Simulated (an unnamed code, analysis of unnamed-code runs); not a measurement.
**H_Cl (0) in a 64-atom cell of LiCl (Fm-3m)**

Wanted: the geometry of H_Cl at charge 0 in LiCl (Fm-3m), and the states that it brings. We take a cell of 64 host atoms with 1 Cl taken out and 1 H put in.

Calculated with the unnamed code; plane-wave PAW DFT, PBE; relaxation and single points of a defect supercell.

**1. Set-up**

The cell holds 64 atoms: 32 Li, 31 Cl and 1 H. Cell: a = 10.296 Å, b = 10.296 Å, c = 10.296 Å, α = 90.0°, β = 90.0°, γ = 90.0°. It derives from LiCl (space group Fm-3m). Nearest the centre at fractional (0.250, 0.500, 0.500): H31 at 0.00 Å, Li27 at 2.57 Å, Li57 at 2.57 Å, Li25 at 2.57 Å, Li12 at 2.57 Å, Li19 at 2.57 Å, Li28 at 2.57 Å, Cl61 at 3.64 Å.

Screening for the image-charge correction: ε∞ = 2.95, ε0 = 15.37, from a response run on this crystal (DFPT, PBE) at that run's own cell.

The cell's shortest repeat is 10.3 Å.

**2. Relaxation, PBE**

Random displacements of about 0.05 Å break the site symmetry at the start, so that the relaxation can reach a distorted minimum if there is one. Forces are taken at the zone centre alone.

The input, q0.relax_smeared/input.yaml:

```yaml
crystal:
  lattice:
    - [10.29599411, 0.0, 0.0]
    - [0.0, 10.29599411, 0.0]
    - [0.0, 0.0, 10.29599411]
  atoms:
    - { symbol: Li, position: [0.0, 0.0, 0.0] }
    - { symbol: Li, position: [0.0, 0.25, 0.25] }
    - { symbol: Li, position: [0.25, 0.0, 0.25] }
    - { symbol: Li, position: [0.25, 0.25, 0.0] }
    - { symbol: Cl, position: [0.0, 0.0, 0.25] }
    - { symbol: Cl, position: [0.0, 0.25, 0.0] }
    - { symbol: Cl, position: [0.25, 0.0, 0.0] }
    - { symbol: Cl, position: [0.25, 0.25, 0.25] }
    - { symbol: Li, position: [0.0, 0.0, 0.5] }
    - { symbol: Li, position: [0.0, 0.25, 0.75] }
    - { symbol: Li, position: [0.25, 0.0, 0.75] }
    - { symbol: Li, position: [0.25, 0.25, 0.5] }
    - { symbol: Cl, position: [0.0, 0.0, 0.75] }
    - { symbol: Cl, position: [0.0, 0.25, 0.5] }
    - { symbol: Cl, position: [0.25, 0.0, 0.5] }
    - { symbol: Cl, position: [0.25, 0.25, 0.75] }
    - { symbol: Li, position: [0.0, 0.5, 0.0] }
    - { symbol: Li, position: [0.0, 0.75, 0.25] }
    - { symbol: Li, position: [0.25, 0.5, 0.25] }
    - { symbol: Li, position: [0.25, 0.75, 0.0] }
    - { symbol: Cl, position: [0.0, 0.5, 0.25] }
    - { symbol: Cl, position: [0.0, 0.75, 0.0] }
    - { symbol: Cl, position: [0.25, 0.5, 0.0] }
    - { symbol: Cl, position: [0.25, 0.75, 0.25] }
    - { symbol: Li, position: [0.0, 0.5, 0.5] }
    - { symbol: Li, position: [0.0, 0.75, 0.75] }
    - { symbol: Li, position: [0.25, 0.5, 0.75] }
    - { symbol: Li, position: [0.25, 0.75, 0.5] }
    - { symbol: Cl, position: [0.0, 0.5, 0.75] }
    - { symbol: Cl, position: [0.0, 0.75, 0.5] }
    - { symbol: H, position: [0.25, 0.5, 0.5] }
    - { symbol: Cl, position: [0.25, 0.75, 0.75] }
    - { symbol: Li, position: [0.5, 0.0, 0.0] }
    - { symbol: Li, position: [0.5, 0.25, 0.25] }
    - { symbol: Li, position: [0.75, 0.0, 0.25] }
    - { symbol: Li, position: [0.75, 0.25, 0.0] }
    - { symbol: Cl, position: [0.5, 0.0, 0.25] }
    - { symbol: Cl, position: [0.5, 0.25, 0.0] }
    - { symbol: Cl, position: [0.75, 0.0, 0.0] }
    - { symbol: Cl, position: [0.75, 0.25, 0.25] }
    - { symbol: Li, position: [0.5, 0.0, 0.5] }
    - { symbol: Li, position: [0.5, 0.25, 0.75] }
    - { symbol: Li, position: [0.75, 0.0, 0.75] }
    - { symbol: Li, position: [0.75, 0.25, 0.5] }
    - { symbol: Cl, position: [0.5, 0.0, 0.75] }
    - { symbol: Cl, position: [0.5, 0.25, 0.5] }
    - { symbol: Cl, position: [0.75, 0.0, 0.5] }
    - { symbol: Cl, position: [0.75, 0.25, 0.75] }
    - { symbol: Li, position: [0.5, 0.5, 0.0] }
    - { symbol: Li, position: [0.5, 0.75, 0.25] }
    - { symbol: Li, position: [0.75, 0.5, 0.25] }
    - { symbol: Li, position: [0.75, 0.75, 0.0] }
    - { symbol: Cl, position: [0.5, 0.5, 0.25] }
    - { symbol: Cl, position: [0.5, 0.75, 0.0] }
    - { symbol: Cl, position: [0.75, 0.5, 0.0] }
    - { symbol: Cl, position: [0.75, 0.75, 0.25] }
    - { symbol: Li, position: [0.5, 0.5, 0.5] }
    - { symbol: Li, position: [0.5, 0.75, 0.75] }
    - { symbol: Li, position: [0.75, 0.5, 0.75] }
    - { symbol: Li, position: [0.75, 0.75, 0.5] }
    - { symbol: Cl, position: [0.5, 0.5, 0.75] }
    - { symbol: Cl, position: [0.5, 0.75, 0.5] }
    - { symbol: Cl, position: [0.75, 0.5, 0.5] }
    - { symbol: Cl, position: [0.75, 0.75, 0.75] }
  host:
    repeats: [2, 2, 2]
    atoms:
      - { symbol: Li, position: [0.0, 0.0, 0.0] }
      - { symbol: Li, position: [0.0, 0.5, 0.5] }
      # ... 6 more atoms of the perfect host
basis:
  ecutwfc: 420
  xc_grid: 2
hamiltonian:
  xc: pbe
kpoints:
  mp_grid: { grid: [1, 1, 1] }
scf:
  occupations: { method: fermi_dirac, width: 0.01 }
  max_iter: 60
output:
  forces: true
  charged_corrections:
    epsilon: 2.95
    static_epsilon: 15.37
    defect_position: [0.25, 0.5, 0.5]
relax:
  f_tol: 0.01
  max_steps: 80
  random_displacement: { amplitude: 0.05, seed: 5800 }
checkpoint:
  write: "../q0.relax_smeared.run"
  compress: false
  write_wavefunctions: true
  write_every: 100000
```

Command:

```bash
dft run input.yaml --threads 4 --pin off --max-ram 7536MiB --backend cpu --events-out ev --progress --plain --runs-dir out
```

Numbers of over 12 decimals in the logs are rounded to 6 here.

The log of the run:

```text
[... repeated set-up lines and file paths are left out, and long positions are rounded to six places ...]
Engine: dft, aarch64-unknown-linux-gnu
Pseudopotentials: kind: paw
Pseudopotential: Li, paw, valence charge 3, recommended cutoff 420 eV (normal), Li.paw
Pseudopotential: Cl, paw, valence charge 7, recommended cutoff 420 eV (normal), Cl.paw
Pseudopotential: H, paw, valence charge 1, recommended cutoff 420 eV (normal), H.paw
Functional definition: PBE
  parameter kappa = 0.804
  parameter beta = 0.066725
  exchange = pbe_x(kappa = kappa, mu = beta*pi^2/3)
  correlation = pbe_c(beta = beta)
Crystal: 64 atoms, lattice volume = 1091.453 Å³
Basis set: ecut = 420 eV, 21367 PW (Γ), exchange–correlation on 144×144×144 points (8 copies of the dense FFT grid, shifted against one another)
Bands: 221, of which v1, the nominal top of the filled ones, is band 157 counted from 1 (156 counted from 0)
Symmetry: 1 space group operations
k-points: 1
Non-local potential: Li, projectors of the file, l = 0: 3, l = 1: 2, l = 2: 1
Non-local potential: Cl, projectors of the file, l = 0: 2, l = 1: 2, l = 2: 2
Non-local potential: H, projectors of the file, l = 0: 2, l = 1: 1
PAW form: soft (Blöchl's): semilocal exchange-correlation on the pseudo side does not see the compensation charge
PAW one-centre angular grid: Li, 110 points (default); XC on 64 Gauss nodes
PAW one-centre angular grid: Cl, 110 points (default); XC on 64 Gauss nodes
PAW one-centre angular grid: H, 110 points (default); XC on 64 Gauss nodes
Initial density: superposition of atomic densities (neutral atoms: chi_scale 0, normalization atom), corrected by the library's trained network
Initial wavefunctions: pseudopotential atomic-orbital guess
Functional: x = pbe(κ = 0.804, μ = 0.219515), c = pbe(β = 0.066725)
SCF iter   1: F=—  HF=-40143.078206 eV  |F-HF|=—  |Δ(HF+E_count)|=         —  Δρ=5.62e-4  dr2=9.05e-3  ethr=1.77e-3  ⟨swp⟩=9.0  Hψ=1193  notcnv=0  defer=50
preconditioner: auto → Resta (q_TF=auto, 2.217 Å⁻¹)  ε∞=2.9  [insulator: Δε(μ)=4.847 eV  Ē_g=12.951 eV  σ=0.010 eV  W_gap=1.00  n_scr=202 (ndim 8)  ℏωp=17.8 eV  f_vac=0.000  D(μ)=0.00/eV (n_scr^D=0)  ε∞_Penn≈2.9]
SCF iter   2: F=—  HF=-40143.053007 eV  |F-HF|=—  |Δ(HF+E_count)|=   2.52e-2  Δρ=2.97e-4  dr2=2.48e-3  ethr=2.88e-6  ⟨swp⟩=3.0  Hψ=490  notcnv=0  defer=56
SCF iter   3: F=—  HF=-40143.049997 eV  |F-HF|=—  |Δ(HF+E_count)|=   3.01e-3  Δρ=1.27e-4  dr2=3.73e-4  ethr=7.90e-7  ⟨swp⟩=2.0  Hψ=260  notcnv=0  defer=56
SCF iter   4: F=—  HF=-40143.050024 eV  |F-HF|=—  |Δ(HF+E_count)|=   2.69e-5  Δρ=3.94e-5  dr2=1.64e-5  ethr=1.19e-7  ⟨swp⟩=3.0  Hψ=265  notcnv=0  defer=56
iter 5 did not close the SCF: its close was put off for the readings that it lacked (scf_convergence_deferred on its scf_iter line)
SCF iter   5: F=-40143.050029 eV  HF=-40143.050029 eV  |F-HF|=2.49e-8  |Δ(HF+E_count)|=   4.75e-6  Δρ=6.61e-6  dr2=7.62e-7  ethr=5.23e-9  ⟨swp⟩=2.0  Hψ=259  notcnv=0  defer=56
SCF iter   6: F=-40143.050029 eV  HF=-40143.050029 eV  |F-HF|=2.03e-8  |Δ(HF+E_count)|=   3.45e-7  Δρ=2.33e-6  dr2=7.00e-8  ethr=2.43e-10  ⟨swp⟩=2.0  Hψ=547  notcnv=0
SCF 1 converged in 6 iterations: F = -40143.050029 eV  dr2 = 7.00e-8
  greatest PAW one-centre occupation: 1.000 electrons in one spin orbital (limit 2), on the Li atom at site 24 (counted from 0), in its partial waves of l = 0
relax step   1: F+E_penalty+E_count = -40143.05002886 eV  Δ(F+E_penalty+E_count) = +0.000e0 eV  max|allowed force component| = 2.433e-1 eV/Å  Δτ_max = 0.0000 Å  (6 SCF iters, dr2 threshold 2.50e-6 eV, accepted)
[... the SCF cycles and remarks between the steps are left out from here to the last step ...]
relax step   2: F+E_penalty+E_count = -40143.20345495 eV  Δ(F+E_penalty+E_count) = -1.534e-1 eV  max|allowed force component| = 1.615e-1 eV/Å  Δτ_max = 0.1356 Å  (5 SCF iters, dr2 threshold 3.70e-6 eV, accepted)
relax step   3: F+E_penalty+E_count = -40143.31422815 eV  Δ(F+E_penalty+E_count) = -1.108e-1 eV  max|allowed force component| = 7.154e-2 eV/Å  Δτ_max = 0.0807 Å  (5 SCF iters, dr2 threshold 1.63e-6 eV, accepted)
relax step   4: F+E_penalty+E_count = -40143.33865893 eV  Δ(F+E_penalty+E_count) = -2.443e-2 eV  max|allowed force component| = 3.635e-2 eV/Å  Δτ_max = 0.0404 Å  (6 SCF iters, dr2 threshold 1.00e-6 eV, accepted)
relax step   5: F+E_penalty+E_count = -40143.34801203 eV  Δ(F+E_penalty+E_count) = -9.353e-3 eV  max|allowed force component| = 3.132e-2 eV/Å  Δτ_max = 0.0310 Å  (6 SCF iters, dr2 threshold 2.59e-7 eV, accepted)
relax step   6: F+E_penalty+E_count = -40143.35016453 eV  Δ(F+E_penalty+E_count) = -2.152e-3 eV  max|allowed force component| = 2.644e-2 eV/Å  Δτ_max = 0.0163 Å  (5 SCF iters, dr2 threshold 2.53e-7 eV, accepted)
relax step   7: F+E_penalty+E_count = -40143.35165445 eV  Δ(F+E_penalty+E_count) = -1.490e-3 eV  max|allowed force component| = 3.293e-2 eV/Å  Δτ_max = 0.0206 Å  (5 SCF iters, dr2 threshold 4.98e-7 eV, accepted)
relax step   8: F+E_penalty+E_count = -40143.35564300 eV  Δ(F+E_penalty+E_count) = -3.989e-3 eV  max|allowed force component| = 4.094e-2 eV/Å  Δτ_max = 0.0442 Å  (5 SCF iters, dr2 threshold 7.72e-7 eV, accepted)
relax step   9: F+E_penalty+E_count = -40143.36313586 eV  Δ(F+E_penalty+E_count) = -7.493e-3 eV  max|allowed force component| = 4.749e-2 eV/Å  Δτ_max = 0.0442 Å  (5 SCF iters, dr2 threshold 1.68e-6 eV, accepted)
relax step  10: F+E_penalty+E_count = -40143.39735983 eV  Δ(F+E_penalty+E_count) = -3.422e-2 eV  max|allowed force component| = 5.587e-2 eV/Å  Δτ_max = 0.1329 Å  (6 SCF iters, dr2 threshold 2.26e-6 eV, accepted)
relax step  11: F+E_penalty+E_count = -40143.40223189 eV  Δ(F+E_penalty+E_count) = -4.872e-3 eV  max|allowed force component| = 5.186e-2 eV/Å  Δτ_max = 0.1053 Å  (5 SCF iters, dr2 threshold 3.12e-6 eV, accepted)
relax step  12: F+E_penalty+E_count = -40143.41159346 eV  Δ(F+E_penalty+E_count) = -9.362e-3 eV  max|allowed force component| = 3.647e-2 eV/Å  Δτ_max = 0.0668 Å  (5 SCF iters, dr2 threshold 2.32e-6 eV, accepted)
relax step  13: F+E_penalty+E_count = -40143.41298272 eV  Δ(F+E_penalty+E_count) = -1.389e-3 eV  max|allowed force component| = 3.094e-3 eV/Å  Δτ_max = 0.0220 Å  (5 SCF iters, dr2 threshold 6.58e-7 eV, accepted)
iter 1 solved again at ethr=6.32e-10 eV; its pass at ethr=3.10e-3 eV (dr2=1.98e-6 eV) is discarded
SCF iter   1: F=—  HF=-40143.417247 eV  |F-HF|=—  |Δ(HF+E_count)|=         —  Δρ=1.37e-5  dr2=2.15e-6  ethr=6.32e-10  ⟨swp⟩=3.0  Hψ=750  notcnv=0  defer=56
SCF iter   2: F=—  HF=-40143.412983 eV  |F-HF|=—  |Δ(HF+E_count)|=   4.26e-3  Δρ=9.09e-6  dr2=1.06e-6  ethr=6.32e-10  ⟨swp⟩=3.0  Hψ=384  notcnv=0  defer=56
SCF iter   3: F=—  HF=-40143.412983 eV  |F-HF|=—  |Δ(HF+E_count)|=   7.01e-8  Δρ=5.65e-6  dr2=4.07e-7  ethr=3.38e-10  ⟨swp⟩=2.0  Hψ=226  notcnv=0  defer=56
SCF iter   4: F=-40143.412983 eV  HF=-40143.412983 eV  |F-HF|=1.45e-8  |Δ(HF+E_count)|=   4.19e-8  Δρ=1.52e-6  dr2=2.82e-8  ethr=3.18e-11  ⟨swp⟩=2.0  Hψ=662  notcnv=0
SCF 14 converged in 4 iterations: F = -40143.412983 eV  dr2 = 2.82e-8
relax step  14: F+E_penalty+E_count = -40143.41298273 eV  Δ(F+E_penalty+E_count) = -4.453e-9 eV  max|allowed force component| = 3.102e-3 eV/Å  Δτ_max = 0.0000 Å  (4 SCF iters, accepted)
NSCF: frozen V_eff on 1 k-points
the band table was solved once a step of the walk had ended and its energy, with any forces and stress, was formed, with the checks that follow a solve (1087 applications of the Hamiltonian). They found nothing against the state; [...]
SCF converged after 4 iterations
Free energy (F): -40143.412983 eV
Harris-Foulkes:  -40143.412983 eV  (|F-HF|=1.45e-8)
Internal energy: -40143.412983 eV  (E = F + TS)
E sigma→0 (E₀):  -40143.412983 eV
Fermi energy:    4.995560 eV
--- Per-component energies (eV) ---
  E_band       = -3354.666716
  E_kinetic    = 5726.935714
  E_local      = -10513.667800  (includes V_loc(G=0)·N_el)
  E_nonlocal   = -179.219211
  E_hartree    = 3096.975109
  E_xc         = -3696.384985
  E_vxc        = -4267.245703  (∫ρ·V_xc dr)
  E_paw        = -21114.707586  (= ΣΔE_a)
  E_vpaw       = -315.427197  (= ΣTr[D̂ρ^β])
  E_aug_tail   = 0.001973  (compensation charges beyond the density's cutoff)
  E_ewald      = -13463.346196
  E_smearing   = -0.000000  (= −TS)
  E_closure    = 0.000000  (closes the sum)
  Σ components = -40143.412983   (vs F -40143.412983, Δ=0.00e0)
--- Forces (eV/Å), atoms counted from 1 ---
  atom   1  Li     0.00053297    -0.00018470     0.00022451
  atom   2  Li     0.00011804     0.00009761    -0.00000720
  [... 9 atoms left out ...]
  atom  12  Li    -0.00013903     0.00222199     0.00005137
  [... 6 atoms left out ...]
  atom  19  Li     0.00083444     0.00084135     0.00108998
  [... 5 atoms left out ...]
  atom  25  Li     0.00310321     0.00000168     0.00003250
  [... 1 atom left out ...]
  atom  27  Li    -0.00009699     0.00004404    -0.00241091
  atom  28  Li     0.00069143    -0.00091647    -0.00066134
  [... 1 atom left out ...]
  atom  30  Cl    -0.00267708     0.00135913     0.00094837
  atom  31  H      0.00181632     0.00208420    -0.00233792
  atom  32  Cl    -0.00123103     0.00166322     0.00240144
  [... 20 atoms left out ...]
  atom  53  Cl     0.00242530    -0.00149357    -0.00237743
  [... 3 atoms left out ...]
  atom  57  Li    -0.00112341     0.00044421    -0.00050085
  [... 7 atoms left out ...]
  max |Σ_I F_I| component: 4.44e-4 eV/Å
--- Band table (eV) ---
  k-point 0: bands = ["-42.1253", "-42.1251", "-42.1250", "-42.1247", [... 213 left out ...] "11.5187", "11.5257", "11.5258", "11.5324"]
--- Relaxed structure (14 steps of the walk, 14 accepted, 0 SCFs on fresh bases) ---
  F+E_penalty+E_count = -40143.41298273 eV   max|allowed force component| = 3.102e-3 eV/Å
  atoms:
    - { symbol: Li, position: [0.000783, 0.000334, -0.000485] }
    - { symbol: Li, position: [0.001172, 0.251614, 0.250479] }
    [... 9 atoms left out ...]
    - { symbol: Li, position: [0.249823, 0.236817, 0.499604] }
    [... 6 atoms left out ...]
    - { symbol: Li, position: [0.252065, 0.502491, 0.286373] }
    [... 5 atoms left out ...]
    - { symbol: Li, position: [-0.013763, 0.500245, 0.499602] }
    [... 1 atom left out ...]
    - { symbol: Li, position: [0.249816, 0.500244, 0.763051] }
    - { symbol: Li, position: [0.252078, 0.713460, 0.497349] }
    [... 1 atom left out ...]
    - { symbol: Cl, position: [0.003313, 0.745880, 0.499166] }
    - { symbol: H, position: [0.270678, 0.521041, 0.478810] }
    - { symbol: Cl, position: [0.250255, 0.745881, 0.746109] }
    [... 20 atoms left out ...]
    - { symbol: Cl, position: [0.498953, 0.500958, 0.250444] }
    [... 3 atoms left out ...]
    - { symbol: Li, position: [0.463104, 0.502529, 0.497328] }
    [... 7 atoms left out ...]
```

It took 46 s on 4 threads of Arm Neoverse V2, shared host; peak memory 1 GiB; 2.8 min of CPU time.

Relaxation path:

```
step  energy less that of the first step (eV)  largest force component (eV/Å)
   1                                   0.0000                          0.2433
   2                                  -0.1534                          0.1615
   3                                  -0.2642                          0.0715
   4                                  -0.2886                          0.0364
   5                                  -0.2980                          0.0313
   6                                  -0.3001                          0.0264
   7                                  -0.3016                          0.0329
   8                                  -0.3056                          0.0409
   9                                  -0.3131                          0.0475
  10                                  -0.3473                          0.0559
  11                                  -0.3522                          0.0519
  12                                  -0.3616                          0.0365
  13                                  -0.3630                          0.0031
  14                                  -0.3630                          0.0031
```

The atoms that moved most (Å, from the sites as typed, ahead of the random displacement, the mean shift of all atoms taken out):

```
atom      dx      dy      dz  length
Li28   0.027  -0.376  -0.026   0.377
Li19   0.026   0.026   0.375   0.377
 H31   0.218   0.217  -0.217   0.377
Li57  -0.375   0.027  -0.027   0.377
Li25  -0.137   0.003  -0.003   0.137
Li27   0.003   0.003   0.135   0.135
Li12   0.003  -0.135  -0.003   0.135
Cl14   0.045   0.045  -0.004   0.064
```

The largest force component ends at 0.0031 eV/Å, within the tolerance of 0.01 eV/Å. The energy fell by 0.36 eV, counted from the randomly displaced start.

Neighbours of H31 at the end:

```
atom  distance (Å)
Li57         1.999
Li28         2.000
Li19         2.000
Li12         2.942
Li27         2.942
Li25         2.944
Cl62         3.331
Cl53         3.331
Cl24         3.332
```

[end of part 1 of 3]

[Logs are printed without paths, hosts, clocks, repeated set-up lines and the standing remarks that a program may print on its own settings, such as how far it seeks lower states.]

[Hosts, paths, dates, database ids (printed as entryN), source tags and the programs' standing remarks are cut or masked in the printed files.]

[A defect's name tells the site on which it was built; relaxed atoms can leave that site.]

[For some hosts the program warned that the k-mesh of the response run may be too coarse for force constants and the static dielectric constant; such warnings are not shown here.]
